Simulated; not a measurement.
# W (Im-3m): phonon-mediated transition temperature

Wanted: λ, ω_log and Tc of W (Im-3m). The cell shown first is a relaxed one, from steps not shown here.

Main program and level: unnamed code; DFT PBE, scalar-relativistic, plane waves, PAW, in the first sound run; inputs show where later runs differ.

### Step 1. The cell after earlier relaxation steps

Symmetry: Im-3m, No. 229, cubic system. Conventional cell: a = 3.185 Å, b = 3.185 Å, c = 3.185 Å, α = 90.00°, β = 90.00°, γ = 90.00°. Nearest to W lie 8 W at 2.76 Å.

### Step 2. Electron–phonon run: finite displacements

The run that gives the couplings also evaluates McMillan's and Allen and Dynes's formulas and, where asked, the Eliashberg equations, over a range of μ*.

File input.yaml:

```yaml
crystal:
  lattice:
    - [-1.5926037309, 1.5926037309, 1.5926037309]
    - [1.5926037309, -1.5926037309, 1.5926037309]
    - [1.5926037309, 1.5926037309, -1.5926037309]
  atoms:
    - { symbol: W, position: [0.0, 0.0, 0.0] }
kpoints:
  mp_grid: { grid: [9, 9, 9] }
hamiltonian:
  xc: pbe
scf:
  occupations: { method: methfessel_paxton, width: 0.2 }
output:
  eigenvalues: true
phonons:
  method: fd
  supercell: [3, 3, 3]
  temperatures: { t_max: 1000, t_step: 50 }
  qpath:
    path:
      - [[0.0, 0.0, 0.0], [0.5, -0.5, 0.5], [0.0, 0.0, 0.5], [0.0, 0.0, 0.0], [0.25, 0.25, 0.25], [0.5, -0.5, 0.5]]
      - [[0.25, 0.25, 0.25], [0.0, 0.0, 0.5]]
    npoints: 10
  electrical_resistivity:
    mesh: [16, 16, 16]
    temperatures: [20.0, 50.0, 80.0, 100.0, 150.0, 200.0, 273.0, 300.0, 400.0, 500.0, 600.0, 800.0]
  superconductivity: { mesh: [16, 16, 16], eliashberg_equations: false }
```

Started as:

```bash
dft run input.yaml --threads 4 --pin off --max-ram 10240MiB --backend cpu --events-out ev --progress --plain --runs-dir out
```

Numbers of over 12 decimals in the logs are rounded to 6 here.

What it wrote:

```text
Engine: dft, x86_64-unknown-linux-gnu
Pseudopotentials: kind: paw
Pseudopotential: W, paw, valence charge 14, recommended cutoff 420 eV (normal), W.paw
Functional definition: PBE
  parameter kappa = 0.804
  parameter beta = 0.066725
  exchange = pbe_x(kappa = kappa, mu = beta*pi^2/3)
  correlation = pbe_c(beta = beta)
Crystal: 27 atoms, lattice volume = 436.262 Å³
Basis set: ecut = 420 eV, 8583 PW (Γ), exchange–correlation on 120×120×120 points (8 copies of the dense FFT grid, shifted against one another)
Bands: 297, of which v1, the nominal top of the filled ones, is band 189 counted from 1 (188 counted from 0)
Symmetry: 1296 space group operations
k-points: 4 of 27
Non-local potential: W, projectors of the file, l = 0: 3, l = 1: 2, l = 2: 2, l = 3: 1
PAW form: soft (Blöchl's): semilocal exchange-correlation on the pseudo side does not see the compensation charge
PAW one-centre angular grid: W, 590 points (default); XC on 64 Gauss nodes
Initial density: handed on by an earlier stage of this run
Initial wavefunctions: those handed on with the density
Functional: x = pbe(κ = 0.804, μ = 0.219515), c = pbe(β = 0.066725)
SCF iter   1: F=—  HF=-280390.561975 eV  |F-HF|=—  |Δ(HF+E_count)|=         —  Δρ=5.00e-8  dr2=8.58e-12  ethr=1.00e-12  ⟨swp⟩=3.0  Hψ=2769  notcnv=0
preconditioner: auto → Resta (q_TF=auto, 2.664 Å⁻¹)  ε∞=7.7  [insulator: Δε(μ)=0.358 eV  Ē_g=8.722 eV  σ=0.200 eV  W_gap=0.61  n_scr=140 (ndim 8)  ℏωp=22.6 eV  f_vac=0.000  D(μ)=28.51/eV (n_scr^D=320)  ε∞_Penn≈7.7]
SCF iter   2: F=-280390.561975 eV  HF=-280390.561975 eV  |F-HF|=0.00e0  |Δ(HF+E_count)|=  5.82e-11  S|Δr|=    0.00e0  Δρ=2.94e-8  dr2=2.91e-12  ethr=1.00e-12  ⟨swp⟩=3.0  Hψ=2034  notcnv=0
SCF 1 converged in 2 iterations: F = -280390.561975 eV  dr2 = 2.91e-12
  greatest PAW one-centre occupation: 1.000 electrons in one spin orbital (limit 2), on the W atom at site 26 (counted from 0), in its partial waves of l = 0
Symmetry: 8 space group operations
k-points: 6 of 27 (time reversal used)
iter 1 solved again at ethr=1.15e-8 eV; its pass at ethr=3.10e-3 eV (dr2=4.35e-5 eV) is discarded
SCF iter   1: F=—  HF=-280390.560896 eV  |F-HF|=—  |Δ(HF+E_count)|=         —  Δρ=8.87e-5  dr2=4.72e-5  ethr=1.15e-8  ⟨swp⟩=2.8  Hψ=6109  notcnv=0  defer=7
preconditioner: auto → Resta (q_TF=auto, 2.664 Å⁻¹)  ε∞=7.7  [insulator: Δε(μ)=0.357 eV  Ē_g=8.722 eV  σ=0.200 eV  W_gap=0.61  n_scr=140 (ndim 8)  ℏωp=22.6 eV  f_vac=0.000  D(μ)=28.51/eV (n_scr^D=320)  ε∞_Penn≈7.7]
SCF iter   2: F=—  HF=-280390.560838 eV  |F-HF|=—  |Δ(HF+E_count)|=   5.80e-5  S|Δr|=    0.00e0  Δρ=4.85e-5  dr2=1.23e-5  ethr=1.15e-8  ⟨swp⟩=1.5  Hψ=1291  notcnv=0  defer=7
SCF iter   3: F=—  HF=-280390.561926 eV  |F-HF|=—  |Δ(HF+E_count)|=   1.09e-3  S|Δr|=    0.00e0  Δρ=6.00e-6  dr2=2.97e-7  ethr=3.25e-9  ⟨swp⟩=2.0  Hψ=1685  notcnv=0  defer=7
SCF iter   4: F=—  HF=-280390.561926 eV  |F-HF|=—  |Δ(HF+E_count)|=   5.19e-8  S|Δr|=    0.00e0  Δρ=1.21e-6  dr2=3.02e-9  ethr=7.86e-11  ⟨swp⟩=2.0  Hψ=1704  notcnv=0  defer=7
SCF iter   5: F=—  HF=-280390.561926 eV  |F-HF|=—  |Δ(HF+E_count)|=    0.00e0  S|Δr|=    0.00e0  Δρ=1.55e-7  dr2=6.96e-11  ethr=1.00e-12  ⟨swp⟩=2.0  Hψ=1789  notcnv=0  defer=7
SCF iter   6: F=-280390.561926 eV  HF=-280390.561926 eV  |F-HF|=0.00e0  |Δ(HF+E_count)|=  5.82e-11  S|Δr|=    0.00e0  Δρ=2.69e-8  dr2=1.92e-12  ethr=1.00e-12  ⟨swp⟩=5.3  Hψ=5748  notcnv=0
SCF 2 converged in 6 iterations: F = -280390.561926 eV  dr2 = 1.92e-12
  greatest PAW one-centre occupation: 1.000 electrons in one spin orbital (limit 2), on the W atom at site 8 (counted from 0), in its partial waves of l = 0
Crystal: 1 atoms, lattice volume = 16.158 Å³
Basis set: ecut = 420 eV, 321 PW (Γ), exchange–correlation on 40×40×40 points (8 copies of the dense FFT grid, shifted against one another)
Bands: 11, of which v1, the nominal top of the filled ones, is band 7 counted from 1 (6 counted from 0)
Symmetry: 48 space group operations
k-points: 35 of 729
Initial density: superposition of atomic densities (neutral atoms: chi_scale 0, normalization atom), corrected by the library's trained network
Initial wavefunctions: pseudopotential atomic-orbital guess
SCF iter   1: F=—  HF=-10384.835842 eV  |F-HF|=—  |Δ(HF+E_count)|=         —  Δρ=1.48e-3  dr2=1.27e-4  ethr=1.77e-3  ⟨swp⟩=5.0  Hψ=2053  notcnv=0
preconditioner: auto → none  [insulator: Δε(μ)=0.356 eV  Ē_g=8.876 eV  σ=0.200 eV  W_gap=0.61  n_scr=0 (ndim 8)  ℏωp=22.6 eV  f_vac=0.000  D(μ)=1.05/eV (n_scr^D=12)  ε∞_Penn≈7.5]
SCF iter   2: F=—  HF=-10384.835599 eV  |F-HF|=—  |Δ(HF+E_count)|=   2.43e-4  S|Δr|=    0.00e0  Δρ=7.40e-4  dr2=2.51e-5  ethr=9.07e-7  ⟨swp⟩=2.3  Hψ=889  notcnv=0
SCF iter   3: F=—  HF=-10384.835630 eV  |F-HF|=—  |Δ(HF+E_count)|=   3.08e-5  S|Δr|=    0.00e0  Δρ=1.05e-4  dr2=9.45e-7  ethr=1.79e-7  ⟨swp⟩=2.0  Hψ=579  notcnv=0
SCF iter   4: F=—  HF=-10384.835629 eV  |F-HF|=—  |Δ(HF+E_count)|=   1.08e-6  S|Δr|=    0.00e0  Δρ=5.90e-5  dr2=4.27e-7  ethr=6.75e-9  ⟨swp⟩=2.0  Hψ=630  notcnv=0
SCF iter   5: F=—  HF=-10384.835629 eV  |F-HF|=—  |Δ(HF+E_count)|=   1.61e-7  S|Δr|=    0.00e0  Δρ=2.00e-5  dr2=4.97e-8  ethr=3.05e-9  ⟨swp⟩=3.0  Hψ=625  notcnv=0
SCF iter   6: F=—  HF=-10384.835629 eV  |F-HF|=—  |Δ(HF+E_count)|=   1.96e-8  S|Δr|=    0.00e0  Δρ=3.44e-6  dr2=1.49e-9  ethr=3.55e-10  ⟨swp⟩=2.1  Hψ=567  notcnv=0
SCF iter   7: F=-10384.835629 eV  HF=-10384.835629 eV  |F-HF|=9.09e-12  |Δ(HF+E_count)|=  5.09e-10  S|Δr|=    0.00e0  Δρ=2.45e-7  dr2=4.92e-12  ethr=1.00e-12  ⟨swp⟩=1.1  Hψ=1121  notcnv=0
SCF 3 converged in 7 iterations: F = -10384.835629 eV  dr2 = 4.92e-12
  greatest PAW one-centre occupation: 1.000 electrons in one spin orbital (limit 2), on the W atom at site 0 (counted from 0), in its partial waves of l = 0
NSCF: frozen V_eff on 35 k-points
NSCF: frozen V_eff on 72 k-points
[...]
SCF converged after 2 iterations
Stability not checked: this state was not tested for a lower state beside it, because cold or Methfessel-Paxton smearing, or corrected tetrahedra, fill the levels in a way that the test cannot read (fill_not_monotonic; see scf.lower_state_search)
Free energy (F): -280390.561975 eV
Harris-Foulkes:  -280390.561975 eV  (|F-HF|=0.00e0)
Internal energy: -280390.408650 eV  (E = F + TS)
E sigma→0 (E₀):  -280390.523644 eV
Entropy (-TS):   -0.153325 eV (-5.679 meV/atom)
Fermi energy:    22.193918 eV
--- Per-component energies (eV) ---
  E_band       = -2375.512390
  E_kinetic    = 12133.560650
  E_local      = -16518.713989  (includes V_loc(G=0)·N_el)
  E_nonlocal   = 7.257477
  E_hartree    = 5907.826057
  E_xc         = -7203.637455
  E_vxc        = -6442.360976  (∫ρ·V_xc dr)
[...]
mean free path at 20 K (of a tensor a third of its trace): 48180 nm by what each carries, 31246 by the Fermi surface alone
  mean free path at 50 K (of a tensor a third of its trace): 566 nm by what each carries, 449 by the Fermi surface alone
  Hall coefficient in a weak field at 50 K (a third of the trace): 9.748e-11 m³/C (as a tensor it moves by 0.5 % between the two finest meshes); by each state's relaxation time: 1.179e-10 m³/C; by a constant relaxation time: (none: it, or that of a finer mesh, parts from a neighbouring mesh's by over half of the finer one's)
  mean free path at 80 K (of a tensor a third of its trace): 129 nm by what each carries, 109 by the Fermi surface alone
  Hall coefficient in a weak field at 80 K (a third of the trace): 1.268e-10 m³/C (as a tensor it moves by 25.2 % between the two finest meshes); by each state's relaxation time: 1.426e-10 m³/C; by a constant relaxation time: (none: it, or that of a finer mesh, parts from a neighbouring mesh's by over half of the finer one's)
  mean free path at 100 K (of a tensor a third of its trace): 77.2 nm by what each carries, 66.9 by the Fermi surface alone
  Hall coefficient in a weak field at 100 K (a third of the trace): 1.337e-10 m³/C (as a tensor it moves by 29.0 % between the two finest meshes); by each state's relaxation time: 1.459e-10 m³/C; by a constant relaxation time: (none: it, or that of a finer mesh, parts from a neighbouring mesh's by over half of the finer one's)
  mean free path at 150 K (of a tensor a third of its trace): 37.9 nm by what each carries, 34.0 by the Fermi surface alone
  Hall coefficient in a weak field at 150 K (a third of the trace): 1.394e-10 m³/C (as a tensor it moves by 31.5 % between the two finest meshes); by each state's relaxation time: 1.471e-10 m³/C; by a constant relaxation time: (none: it, or that of a finer mesh, parts from a neighbouring mesh's by over half of the finer one's)
  mean free path at 200 K (of a tensor a third of its trace): 25.6 nm by what each carries, 23.2 by the Fermi surface alone
  Hall coefficient in a weak field at 200 K (a third of the trace): 1.406e-10 m³/C (as a tensor it moves by 31.4 % between the two finest meshes); by each state's relaxation time: 1.468e-10 m³/C; by a constant relaxation time: (none: it, or that of a finer mesh, parts from a neighbouring mesh's by over half of the finer one's)
  mean free path at 273 K (of a tensor a third of its trace): 17.6 nm by what each carries, 16.1 by the Fermi surface alone
  Hall coefficient in a weak field at 273 K (a third of the trace): 1.412e-10 m³/C (as a tensor it moves by 30.2 % between the two finest meshes); by each state's relaxation time: 1.465e-10 m³/C; by a constant relaxation time: (none: it, or that of a finer mesh, parts from a neighbouring mesh's by over half of the finer one's)
  mean free path at 300 K (of a tensor a third of its trace): 15.9 nm by what each carries, 14.5 by the Fermi surface alone
  Hall coefficient in a weak field at 300 K (a third of the trace): 1.414e-10 m³/C (as a tensor it moves by 29.6 % between the two finest meshes); by each state's relaxation time: 1.465e-10 m³/C; by a constant relaxation time: (none: it, or that of a finer mesh, parts from a neighbouring mesh's by over half of the finer one's)
  mean free path at 400 K (of a tensor a third of its trace): 11.6 nm by what each carries, 10.6 by the Fermi surface alone
  Hall coefficient in a weak field at 400 K (a third of the trace): 1.425e-10 m³/C (as a tensor it moves by 27.1 % between the two finest meshes); by each state's relaxation time: 1.470e-10 m³/C; by a constant relaxation time: (none: it, or that of a finer mesh, parts from a neighbouring mesh's by over half of the finer one's)
  mean free path at 500 K (of a tensor a third of its trace): 9.23 nm by what each carries, 8.41 by the Fermi surface alone
  Hall coefficient in a weak field at 500 K (a third of the trace): 1.443e-10 m³/C (as a tensor it moves by 24.4 % between the two finest meshes); by each state's relaxation time: 1.483e-10 m³/C; by a constant relaxation time: (none: it, or that of a finer mesh, parts from a neighbouring mesh's by over half of the finer one's)
  mean free path at 600 K (of a tensor a third of its trace): 7.69 nm by what each carries, 6.98 by the Fermi surface alone
  Hall coefficient in a weak field at 600 K (a third of the trace): 1.465e-10 m³/C (as a tensor it moves by 21.7 % between the two finest meshes); by each state's relaxation time: 1.501e-10 m³/C; by a constant relaxation time: (none: it, or that of a finer mesh, parts from a neighbouring mesh's by over half of the finer one's)
  mean free path at 800 K (of a tensor a third of its trace): 5.81 nm by what each carries, 5.22 by the Fermi surface alone
  Hall coefficient in a weak field at 800 K (a third of the trace): 1.518e-10 m³/C (as a tensor it moves by 16.9 % between the two finest meshes); by each state's relaxation time: 1.544e-10 m³/C; by a constant relaxation time: 3.405e-11 m³/C
  the resistivity times a path that all electrons share, by the Fermi surface of the deck's mesh alone (a third of the trace): 8.526e-16 Ω·m²
  not converged in the mesh (λ; λ_tr; the resistivity at 20 K by 4.84 %; the resistivity at 50 K by 8.82 %; the resistivity at 80 K by 11.63 %; the resistivity at 100 K by 12.59 %; the resistivity at 150 K by 13.59 %; the resistivity at 200 K by 13.89 %; the resistivity at 273 K by 14.01 %; the resistivity at 300 K by 14.02 %; the resistivity at 400 K by 13.99 %; the resistivity at 500 K by 13.88 %; the resistivity a [...]
  vibrations of 27 cells: unjudged by the run; compare a larger repeat
  the changes of the potential over all sites missed a rigid shift's by 0.00 % (the site terms' by 0.08 %)
  at the force constants' own smearing the fine mesh and the k-points of their solves give squared frequencies that differ by 31.0 % of the larger at the most, at (0.3333, 0.3333, -0.3333)
--- Superconductivity: potentials and phonons of a 3×3×3 supercell ---
  pairing by harmonic phonons, in the closed forms alone; spin fluctuations are left out, and so is spin–orbit coupling
           mesh         λ    ħω_log (meV)  μ* declared at (meV)
       16×16×16    0.2913          18.418               19.526
          8×8×8    0.3324          18.567               19.582
          4×4×4    0.4138          18.791               19.575
  λ by the species' shares of the modes' patterns: W 0.2913
  transition temperature on the deck's mesh (K), isotropic and anisotropic, restricted to the Fermi surface (FSR) and over the full bandwidth (FBW), and the last with the density of states resolved in a narrower window:
        μ*   McMillan   Allen–Dynes      iso. FSR      iso. FBW    aniso. FSR    aniso. FBW  narrow window
      0.08      0.194         0.196             -             -             -             -              -
      0.10      0.077         0.077             -             -             -             -              -
      0.12      0.023         0.023             -             -             -             -              -
      0.13      0.010         0.011             -             -             -             -              -
      0.14      0.004         0.004             -             -             -             -              -
      0.16      0.000         0.000             -             -             -             -              -
      0.20      0.000         0.000             -             -             -             -              -
  not judged without the Eliashberg equations: between neighbouring meshes, the two finest first, λ moves by 14.10 % and 24.51 %
  vibrations of 27 cells: unjudged by the run; compare a larger repeat
  the changes of the potential over all sites missed a rigid shift's by 0.00 % (the site terms' by 0.08 %)
  at the force constants' own smearing the fine mesh and the k-points of their solves give squared frequencies that differ by 31.0 % of the larger at the most, at (0.3333, 0.3333, -0.3333)
```

Elapsed: 64 s, on 4 threads of Intel Xeon Platinum 8488C (Sapphire Rapids), shared host; peak memory 2.9 GiB; 4.1 min of CPU time.

Numbers from this step:

```
volume per atom                                                                : 16.16 Å³
metallic on mesh                                                               : yes
gap on the k-mesh                                                              : 0 eV
zero point energy                                                              : 0.02787 eV/cell
share of imaginary modes in the plain interpolation between solved wavevectors : 0
highest frequency, solved or plainly interpolated                              : 204.2 cm⁻¹
Debye temperature (second moment)                                              : 284 K
resistivity at 300 K                                                           : 5.884 μΩ cm
coupling constant λ                                                            : 0.2913
density of states at the Fermi level                                           : 0.2138 states/eV a spin and cell
log mean phonon energy ħω_log                                                  : 18.42 meV
transport coupling constant λ_tr                                               : 0.2881, 0.2881, 0.2881 (xx, yy, zz)
Drude plasma energy                                                            : 7.352, 7.352, 7.352 eV (xx, yy, zz)
resistivity times mean free path                                               : 8.526, 8.526, 8.526 × 10⁻¹⁶ Ω m² (xx, yy, zz)
second-moment phonon energy ħω₂                                                : 19.53 meV
coupling λ by branch                                                           : 0.118, 0.0977, 0.0753 (branches by rank of frequency)
```

An empty cell: under 1 mK by a formula, or no transition down to the floor of the Eliashberg search. Transition temperatures:

```
  μ*  McMillan Tc (K)  Allen–Dynes Tc (K)
0.08            0.194               0.196
 0.1           0.0766              0.0773
0.12           0.0225              0.0227
0.13           0.0104              0.0105
0.14          0.00419             0.00422
0.16                -                   -
 0.2                -                   -
```

(Part 1 of 2 ends here.)

[Logs are printed without paths, hosts, clocks, repeated set-up lines and the standing remarks that a program may print on its own settings, such as how far it seeks lower states.]

[Hosts, paths, dates, database ids (printed as entryN), source tags and the programs' standing remarks are cut or masked in the printed files.]
